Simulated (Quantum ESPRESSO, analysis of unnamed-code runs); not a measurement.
Entries from a set of simulations; values are calculated unless marked as measured.

### V_C in MgB2C2 (Pnnm): configuration coordinates (+1/0) (Quantum ESPRESSO)

The cell holds 39 atoms: 8 Mg, 16 B and 15 C. Its edges and angles: a = 8.420 Å, b = 8.420 Å, c = 5.493 Å, α = 90.0°, β = 90.0°, γ = 66.0°. It derives from MgB2C2. Nearest the centre at fractional (0.502, 0.719, 0.250): B8 at 1.64 Å, B9 at 1.85 Å, B28 at 1.85 Å, Mg2 at 2.19 Å, Mg4 at 2.29 Å, Mg23 at 2.29 Å, C19 at 2.61 Å, C39 at 2.61 Å.

```yaml
method: Quantum ESPRESSO plane-wave DFT, LDA, GBRV 1.5 LDA potentials; relaxation of all atoms of a defect supercell at fixed charge in a uniform background (and 2 further levels or steps)
program: Quantum ESPRESSO 7.5 and analysis of the unnamed code runs 0.2.0
settings_of_one_run: cutoff 612.256 eV, 102 bands, valence C: 4.0, Mg: 10.0, B: 3.0 e, potential kinds C: us, Mg: us, B: us, LDA form PZ81
cost: 12 runs, 15 min in all on 4 MPI ranks of Arm Neoverse V1, shared host (the runs of this entry)
notes: These are differences at fixed charge from uncorrected cell energies; ions beyond the cell can’t answer, so in an ionic host they are too small. No level is placed here, since that needs the host’s edges and a correction. Limits: one start from small random displacements, which can miss a deeper distorted minimum; one cell of 39 atoms at the zone centre, images 5.5 Å apart; that one point can miss the host’s band edges, so a level near an edge may be bound by the sampling alone; LDA makes the gap too small and tends to spread out bound carriers.
delta_q: 1.19 amu½ Å
relaxation_energy_of_charge_plus_1: 0.17 eV
relaxation_energy_of_charge_0: 0.15 eV
huang_rhys_factor_of_charge_0: 5.3
```

The change of charge moves the atoms by ΔQ = 1.19 amu½ Å, and the cell's lattice takes up 0.17 eV (charge +1) and 0.15 eV (charge 0). From the minimum of charge 0 to that of charge +1 the largest moves are 0.09 to 0.12 Å, by 2 C, 1 Mg and 1 B atoms, 3.2 to 4.7 Å from the defect's centre.

[Logs are printed without paths, hosts, clocks, repeated set-up lines and the standing remarks that a program may print on its own settings, such as how far it seeks lower states.]

[Hosts, paths, dates, database ids (printed as entryN), source tags and the programs' standing remarks are cut or masked in the printed files.]
